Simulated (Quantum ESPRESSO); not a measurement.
# Angle-resolved view of monolayer AsP, part 7 of 10

Wanted: the bands by layer, the work function or ionisation potential, and valence spectra of monolayer AsP.

Quantum ESPRESSO 7.5; DFT, PBEsol, plane waves, ultrasoft GBRV pseudopotentials, scalar-relativistic (the session's first sound run).

So far, work function, upper face (eV): step 5 (planar potential and vacuum level) 4.08.

## 8. With spin–orbit coupling: self-consistent run

This step: DFT, PBEsol, plane waves, norm-conserving PseudoDojo pseudopotentials, with spin-orbit coupling (Quantum ESPRESSO 7.5).

Spin–orbit coupling splits and shifts levels of heavy atoms, so the bands are solved again with spinors.

Contents of scf.in:

```
&control
  calculation = 'scf'
  prefix = 'pes'
  outdir = './tmp'
  pseudo_dir = './pp'
  tprnfor = .true.
/
&system
  ibrav = 0
  nat = 4
  ntyp = 2
  ecutwfc = 84.0
  ecutrho = 336.0
  occupations = 'smearing'
  nbnd = 56
  smearing = 'fd'
  degauss = 0.00147
  noncolin = .true.
  lspinorb = .true.
/
&electrons
  conv_thr = 2.4e-08
  mixing_beta = 0.3
  electron_maxstep = 120
  mixing_mode = 'local-TF'
/
ATOMIC_SPECIES
As 74.9216 As.upf
P 30.9738 P.upf
CELL_PARAMETERS angstrom
 3.533774660 0.000000000 0.000000000
 0.000000000 4.118284280 0.000000000
 0.000000000 0.000000000 17.386144490
ATOMIC_POSITIONS crystal
As 0.000000000 0.381617400 0.570269050
P 0.500000000 -0.002217680 0.562076740
P 0.500000000 0.905122520 0.437923330
As 0.000000000 0.521287880 0.429730890
K_POINTS automatic
8 6 1 0 0 0
```

Started as:

```
$ OMP_NUM_THREADS=1 mpirun -n 4 pw.x -nk 4 -in scf.in > scf.out
```

Output:

```text
[banner, memory and clock lines left out]
Program PWSCF v.7.5 starts

          URL

     Message from routine setup:
     using ibrav=0 with symmetry is DISCOURAGED, use correct ibrav instead

     G-vector sticks info

     bravais-lattice index     =            0
     lattice parameter (alat)  =       6.6779  a.u.
     unit-cell volume          =    1707.4778 (a.u.)^3
     number of atoms/cell      =            4
     number of atomic types    =            2
     number of electrons       =        40.00
     number of Kohn-Sham states=           56
     kinetic-energy cutoff     =      84.0000  Ry
     charge density cutoff     =     336.0000  Ry
     scf convergence threshold =      2.4E-08
     mixing beta               =       0.3000
     number of iterations used =            8  local-TF  mixing
     Exchange-correlation= PBESOL
                           (   1   4  10   8   0   0   0)
     Non magnetic calculation with spin-orbit

     celldm(1)=   6.677866  celldm(2)=   0.000000  celldm(3)=   0.000000
     celldm(4)=   0.000000  celldm(5)=   0.000000  celldm(6)=   0.000000

     crystal axes: (cart. coord. in units of alat)
               a(1) = (   1.000000   0.000000   0.000000 )
               a(2) = (   0.000000   1.165407   0.000000 )
               a(3) = (   0.000000   0.000000   4.919992 )

     reciprocal axes: (cart. coord. in units 2 pi/alat)
               b(1) = (  1.000000  0.000000  0.000000 )
               b(2) = (  0.000000  0.858070  0.000000 )
               b(3) = (  0.000000  0.000000  0.203252 )

     PseudoPot. # 1 for As read from file:
     ./pp/As.upf
     Pseudo is Norm-conserving + core correction, Zval = 15.0
     Generated using ONCVPSP code by D. R. Hamann
     Using radial grid of 1358 points, 10 beta functions with:
                l(1) =   0
                l(2) =   0
                l(3) =   1
                l(4) =   1
                l(5) =   1
                l(6) =   1
                l(7) =   2
                l(8) =   2
                l(9) =   2
               l(10) =   2

     PseudoPot. # 2 for P  read from file:
     ./pp/P.upf
     Pseudo is Norm-conserving + core correction, Zval =  5.0
     Generated using ONCVPSP code by D. R. Hamann
     Using radial grid of 1298 points, 10 beta functions with:
                l(1) =   0
                l(2) =   0
                l(3) =   1
                l(4) =   1
                l(5) =   1
                l(6) =   1
                l(7) =   2
                l(8) =   2
                l(9) =   2
               l(10) =   2

     atomic species   valence    mass     pseudopotential
     As               15.00    74.92160     As( 1.00)
     P                 5.00    30.97380     P ( 1.00)

      2 Sym. Ops. (no inversion) found

   Cartesian axes

     site n.     atom                  positions (alat units)
         1        As     tau(   1) = (   0.0000000   0.4447394   2.8057194  )
         2        P      tau(   2) = (   0.5000000  -0.0025845   2.7654133  )
         3        P      tau(   3) = (   0.5000000   1.0548358   2.1545795  )
         4        As     tau(   4) = (   0.0000000   0.6075123   2.1142727  )

     number of k points=    20  Fermi-Dirac smearing, width (Ry)=  0.0015
                       cart. coord. in units 2pi/alat
        k(    1) = (   0.0000000   0.0000000   0.0000000), wk =   0.0208333
        k(    2) = (   0.0000000   0.1430116   0.0000000), wk =   0.0416667
        k(    3) = (   0.0000000   0.2860232   0.0000000), wk =   0.0416667
        k(    4) = (   0.0000000  -0.4290348   0.0000000), wk =   0.0208333
        k(    5) = (   0.1250000   0.0000000   0.0000000), wk =   0.0416667
        k(    6) = (   0.1250000   0.1430116   0.0000000), wk =   0.0833333
        k(    7) = (   0.1250000   0.2860232   0.0000000), wk =   0.0833333
        k(    8) = (   0.1250000  -0.4290348   0.0000000), wk =   0.0416667
        k(    9) = (   0.2500000   0.0000000   0.0000000), wk =   0.0416667
        k(   10) = (   0.2500000   0.1430116   0.0000000), wk =   0.0833333
        k(   11) = (   0.2500000   0.2860232   0.0000000), wk =   0.0833333
        k(   12) = (   0.2500000  -0.4290348   0.0000000), wk =   0.0416667
        k(   13) = (   0.3750000   0.0000000   0.0000000), wk =   0.0416667
        k(   14) = (   0.3750000   0.1430116   0.0000000), wk =   0.0833333
        k(   15) = (   0.3750000   0.2860232   0.0000000), wk =   0.0833333
        k(   16) = (   0.3750000  -0.4290348   0.0000000), wk =   0.0416667
        k(   17) = (  -0.5000000   0.0000000   0.0000000), wk =   0.0208333
        k(   18) = (  -0.5000000   0.1430116   0.0000000), wk =   0.0416667
        k(   19) = (  -0.5000000   0.2860232   0.0000000), wk =   0.0416667
        k(   20) = (  -0.5000000  -0.4290348   0.0000000), wk =   0.0208333

     Dense  grid:   177585 G-vectors     FFT dimensions: (  40,  45, 192)

     Initial potential from superposition of free atoms

     starting charge      39.9993, renormalised to      40.0000

     negative rho (up, down):  2.046E-05 0.000E+00
     Starting wfcs are   52 randomized atomic wfcs +    4 random wfcs

     per-process dynamical memory:   436.8 Mb

     Self-consistent Calculation

     iteration #  1     ecut=    84.00 Ry     beta= 0.30
     Davidson diagonalization with overlap
     ethr =  1.00E-02,  avg # of iterations =  5.6

     Threshold (ethr) on eigenvalues was too large:
     Diagonalizing with lowered threshold

     Davidson diagonalization with overlap
     ethr =  1.55E-04,  avg # of iterations =  5.1

     total energy              =    -451.31250757 Ry
     estimated scf accuracy    <       0.06569459 Ry

     iteration #  2     ecut=    84.00 Ry     beta= 0.30
     Davidson diagonalization with overlap
     ethr =  1.64E-04,  avg # of iterations =  1.5

     negative rho (up, down):  1.841E-06 0.000E+00

     total energy              =    -451.29898128 Ry
     estimated scf accuracy    <       0.04028039 Ry

     iteration #  3     ecut=    84.00 Ry     beta= 0.30
     Davidson diagonalization with overlap
     ethr =  1.01E-04,  avg # of iterations =  5.5

     total energy              =    -451.30281462 Ry
     estimated scf accuracy    <       0.00288556 Ry

     iteration #  4     ecut=    84.00 Ry     beta= 0.30
     Davidson diagonalization with overlap
     ethr =  7.21E-06,  avg # of iterations =  6.2

     total energy              =    -451.30258725 Ry
     estimated scf accuracy    <       0.00194037 Ry

     iteration #  5     ecut=    84.00 Ry     beta= 0.30
     Davidson diagonalization with overlap
     ethr =  4.85E-06,  avg # of iterations =  6.0

     total energy              =    -451.30242693 Ry
     estimated scf accuracy    <       0.00096291 Ry

     iteration #  6     ecut=    84.00 Ry     beta= 0.30
     Davidson diagonalization with overlap
     ethr =  2.41E-06,  avg # of iterations =  7.1

     total energy              =    -451.30226433 Ry
     estimated scf accuracy    <       0.00042521 Ry

     iteration #  7     ecut=    84.00 Ry     beta= 0.30
     Davidson diagonalization with overlap
     ethr =  1.06E-06,  avg # of iterations =  7.1

     total energy              =    -451.30235172 Ry
     estimated scf accuracy    <       0.00016195 Ry

     iteration #  8     ecut=    84.00 Ry     beta= 0.30
     Davidson diagonalization with overlap
     ethr =  4.05E-07,  avg # of iterations =  2.9

     negative rho (up, down):  9.709E-04 0.000E+00

     total energy              =    -451.30242970 Ry
     estimated scf accuracy    <       0.00007931 Ry

     iteration #  9     ecut=    84.00 Ry     beta= 0.30
     Davidson diagonalization with overlap
     ethr =  1.98E-07,  avg # of iterations =  5.8

     negative rho (up, down):  1.749E-04 0.000E+00

     total energy              =    -451.30244595 Ry
     estimated scf accuracy    <       0.00001852 Ry

     iteration # 10     ecut=    84.00 Ry     beta= 0.30
     Davidson diagonalization with overlap
     ethr =  4.63E-08,  avg # of iterations =  6.3

     negative rho (up, down):  8.206E-05 0.000E+00

     total energy              =    -451.30245511 Ry
     estimated scf accuracy    <       0.00000301 Ry

     iteration # 11     ecut=    84.00 Ry     beta= 0.30
     Davidson diagonalization with overlap
     ethr =  7.51E-09,  avg # of iterations =  5.4

     negative rho (up, down):  1.750E-05 0.000E+00

     total energy              =    -451.30245556 Ry
     estimated scf accuracy    <       0.00000022 Ry

     iteration # 12     ecut=    84.00 Ry     beta= 0.30
     Davidson diagonalization with overlap
     ethr =  5.55E-10,  avg # of iterations =  2.5

     negative rho (up, down):  6.711E-06 0.000E+00

     total energy              =    -451.30245629 Ry
     estimated scf accuracy    <       0.00000008 Ry

     iteration # 13     ecut=    84.00 Ry     beta= 0.30
     Davidson diagonalization with overlap
     ethr =  1.97E-10,  avg # of iterations =  5.5

     End of self-consistent calculation

          k = 0.0000 0.0000 0.0000 ( 22195 PWs)   bands (ev):

   -36.5281 -36.5281 -36.5230 -36.5230 -36.4620 -36.4620 -36.4511 -36.4511
   -35.8120 -35.8120 -35.8119 -35.8119 -35.7655 -35.7655 -35.7419 -35.7419
   -35.7173 -35.7173 -35.7173 -35.7173 -15.1978 -15.1978 -12.5668 -12.5668
    -8.9261  -8.9261  -5.5182  -5.5182  -4.9909  -4.9909  -4.7478  -4.7478
    -3.8968  -3.8968  -2.3746  -2.3746  -1.9508  -1.9508  -0.1488  -0.1488
     0.1219   0.1219   1.3737   1.3737   2.5032   2.5032   3.5315   3.5315
     3.7809   3.7809   4.3048   4.3048   4.9560   4.9561   5.7986   5.7986

          k = 0.0000 0.1430 0.0000 ( 22199 PWs)   bands (ev):

   -36.5280 -36.5280 -36.5230 -36.5230 -36.4620 -36.4620 -36.4511 -36.4511
   -35.8120 -35.8120 -35.8119 -35.8119 -35.7654 -35.7654 -35.7419 -35.7419
   -35.7173 -35.7173 -35.7172 -35.7172 -15.0054 -15.0054 -12.5563 -12.5563
    -9.4531  -9.4531  -6.4982  -6.4982  -4.9782  -4.9782  -3.8638  -3.8638
    -3.7056  -3.7056  -1.9205  -1.9205  -1.3221  -1.3221  -0.9773  -0.9773
     0.6499   0.6499   1.7286   1.7286   2.2105   2.2105   2.8220   2.8220
     4.0030   4.0030   4.5983   4.5983   4.7684   4.7684   5.1666   5.1667

          k = 0.0000 0.2860 0.0000 ( 22227 PWs)   bands (ev):

   -36.5280 -36.5280 -36.5229 -36.5229 -36.4619 -36.4619 -36.4511 -36.4511
   -35.8120 -35.8120 -35.8119 -35.8119 -35.7653 -35.7653 -35.7419 -35.7419
[...]
k = 0.0000-0.4290 0.0000 ( 22190 PWs)   bands (ev):

[...]
k = 0.1250 0.0000 0.0000 ( 22195 PWs)   bands (ev):

[...]
k = 0.1250 0.1430 0.0000 ( 22189 PWs)   bands (ev):

[...]
k = 0.1250 0.2860 0.0000 ( 22179 PWs)   bands (ev):

[...]
k = 0.1250-0.4290 0.0000 ( 22222 PWs)   bands (ev):

[...]
k = 0.2500 0.0000 0.0000 ( 22199 PWs)   bands (ev):

[...]
k = 0.2500 0.1430 0.0000 ( 22180 PWs)   bands (ev):

[...]
k = 0.2500 0.2860 0.0000 ( 22177 PWs)   bands (ev):

[...]
k = 0.2500-0.4290 0.0000 ( 22146 PWs)   bands (ev):

[...]
k = 0.3750 0.0000 0.0000 ( 22226 PWs)   bands (ev):

[...]
k = 0.3750 0.1430 0.0000 ( 22230 PWs)   bands (ev):

[...]
k = 0.3750 0.2860 0.0000 ( 22168 PWs)   bands (ev):

[...]
k = 0.3750-0.4290 0.0000 ( 22174 PWs)   bands (ev):

[...]
k =-0.5000 0.0000 0.0000 ( 22268 PWs)   bands (ev):

[...]
k =-0.5000 0.1430 0.0000 ( 22280 PWs)   bands (ev):

[...]
k =-0.5000 0.2860 0.0000 ( 22164 PWs)   bands (ev):

[...]
4.9661   4.9661   5.1706   5.1706   5.8403   5.8403   6.3149   6.3149

          k =-0.5000-0.4290 0.0000 ( 22148 PWs)   bands (ev):

   -36.5270 -36.5270 -36.5221 -36.5221 -36.4616 -36.4616 -36.4510 -36.4510
   -35.8110 -35.8110 -35.8102 -35.8102 -35.7658 -35.7658 -35.7420 -35.7420
   -35.7166 -35.7166 -35.7162 -35.7162 -12.1427 -12.1427 -11.9945 -11.9945
   -10.1315 -10.1315  -9.2878  -9.2878  -6.0269  -6.0269  -5.8106  -5.8106
    -5.1074  -5.1074  -4.7836  -4.7836  -2.2838  -2.2838  -1.9576  -1.9576
     2.0086   2.0086   2.5703   2.5703   4.4968   4.4968   4.6999   4.6999
     5.7783   5.7783   6.1836   6.1836   6.4562   6.4562   7.1435   7.1435

     the Fermi energy is     0.2136 ev

!    total energy              =    -451.30245636 Ry
     estimated scf accuracy    <          8.5E-09 Ry
     smearing contrib. (-TS)   =      -0.00010207 Ry
     internal energy E=F+TS    =    -451.30235429 Ry

     The total energy is F=E-TS. E is the sum of the following terms:
     one-electron contribution =   -1412.08822604 Ry
     hartree contribution      =     711.22792956 Ry
     xc contribution           =    -102.10695914 Ry
     ewald contribution        =     351.66490133 Ry

     convergence has been achieved in  13 iterations

     Forces acting on atoms (cartesian axes, Ry/au):

     atom    1 type  1   force =     0.00000000   -0.00076226   -0.00128607
     atom    2 type  2   force =     0.00000000    0.00056814    0.00137044
     atom    3 type  2   force =     0.00000000   -0.00056269   -0.00137025
     atom    4 type  1   force =     0.00000000    0.00075682    0.00128588

     Total force =     0.002976     Total SCF correction =     0.000786
     SCF correction compared to forces is large: reduce conv_thr to get better values

     XML data file, charge density, pseudopotentials, collected wavefunctions

                                        0.00s GPU  (     475 calls)
```

The job ended after 5.1 min (4 MPI ranks of Arm Neoverse V2, shared host).

Numbers from this step:

```yaml
free_energy: -6140.2827 eV
fermi_energy: 0.2136 eV
```

## 9. With spin–orbit coupling: planar potential

pp.x writes the bare plus Hartree potential and average.x takes its planar mean, whose flat part in the vacuum is the vacuum level.

Contents of pp.in:

```
&inputpp
  prefix = 'pes'
  outdir = './tmp'
  filplot = 'v.dat'
  plot_num = 11
/
```

Contents of average.in:

```
1
v.dat
1.0
400
3
3.779
```

Started as:

```
$ OMP_NUM_THREADS=1 pp.x -in pp.in > pp.out
$ OMP_NUM_THREADS=1 average.x < average.in > average.out
```

Output:

```text
[banner, memory and clock lines left out]
Program POST-PROC v.7.5 starts

          URL

     ./tmp/pes.save/

     IMPORTANT: XC functional enforced from input :
     Exchange-correlation= PBESOL
                           (   1   4  10   8   0   0   0)
     Any further DFT definition will be discarded
     Please, verify this is what you really want

     G-vector sticks info

     Calling punch_plot, plot_num =  11
     Writing data to file  v.dat
     Message from routine chdens:
     namelist plot not found or invalid, exiting
```

Elapsed: 1.6 s, on 1 MPI rank.

Numbers from this step:

- work function, upper face: 4.092 eV
- work function, lower face: 4.092 eV

From the Fermi level. Table of planar mean, electrostatic potential by z:

z (Å), planar mean, electrostatic potential (eV) and a bar from the least value:
```
      0.0        4.1 ##############################
      0.5        4.1 ##############################
      1.0        4.1 ##############################
      1.5        4.1 ##############################
      2.0        4.1 ##############################
      2.5        4.1 ##############################
      3.0        4.1 ##############################
      3.5        4.1 ##############################
      4.0        4.1 ##############################
      4.5        4.1 ##############################
      5.0        4.1 ##############################
      5.5        3.9 ##############################
      6.0        3.4 #############################
      6.5        1.1 ##########################
      7.0       -7.2 ##############
      7.5      -16.9 
      8.0      -10.2 ##########
      8.5       -0.8 #######################
      9.0       -2.0 #####################
      9.5      -13.0 ######
     10.0      -15.8 ##
     10.5       -4.6 ##################
     11.0        2.0 ###########################
     11.5        3.6 #############################
     12.0        4.0 ##############################
     12.5        4.1 ##############################
     13.0        4.1 ##############################
     13.5        4.1 ##############################
     14.0        4.1 ##############################
     14.5        4.1 ##############################
     15.0        4.1 ##############################
     15.5        4.1 ##############################
     16.0        4.1 ##############################
     16.5        4.1 ##############################
     17.0        4.1 ##############################
```

(Continued in part 8 of 10.)

[Logs are printed without paths, hosts, clocks, repeated set-up lines and the standing remarks that a program may print on its own settings, such as how far it seeks lower states.]

[Hosts, paths, dates, database ids (printed as entryN), source tags and the programs' standing remarks are cut or masked in the printed files.]

[Maps of the electrostatic potential energy from the unnamed code leave out the sawtooth potential of an applied field or a dipole correction, so their vacuum need not be flat; work functions include it.]
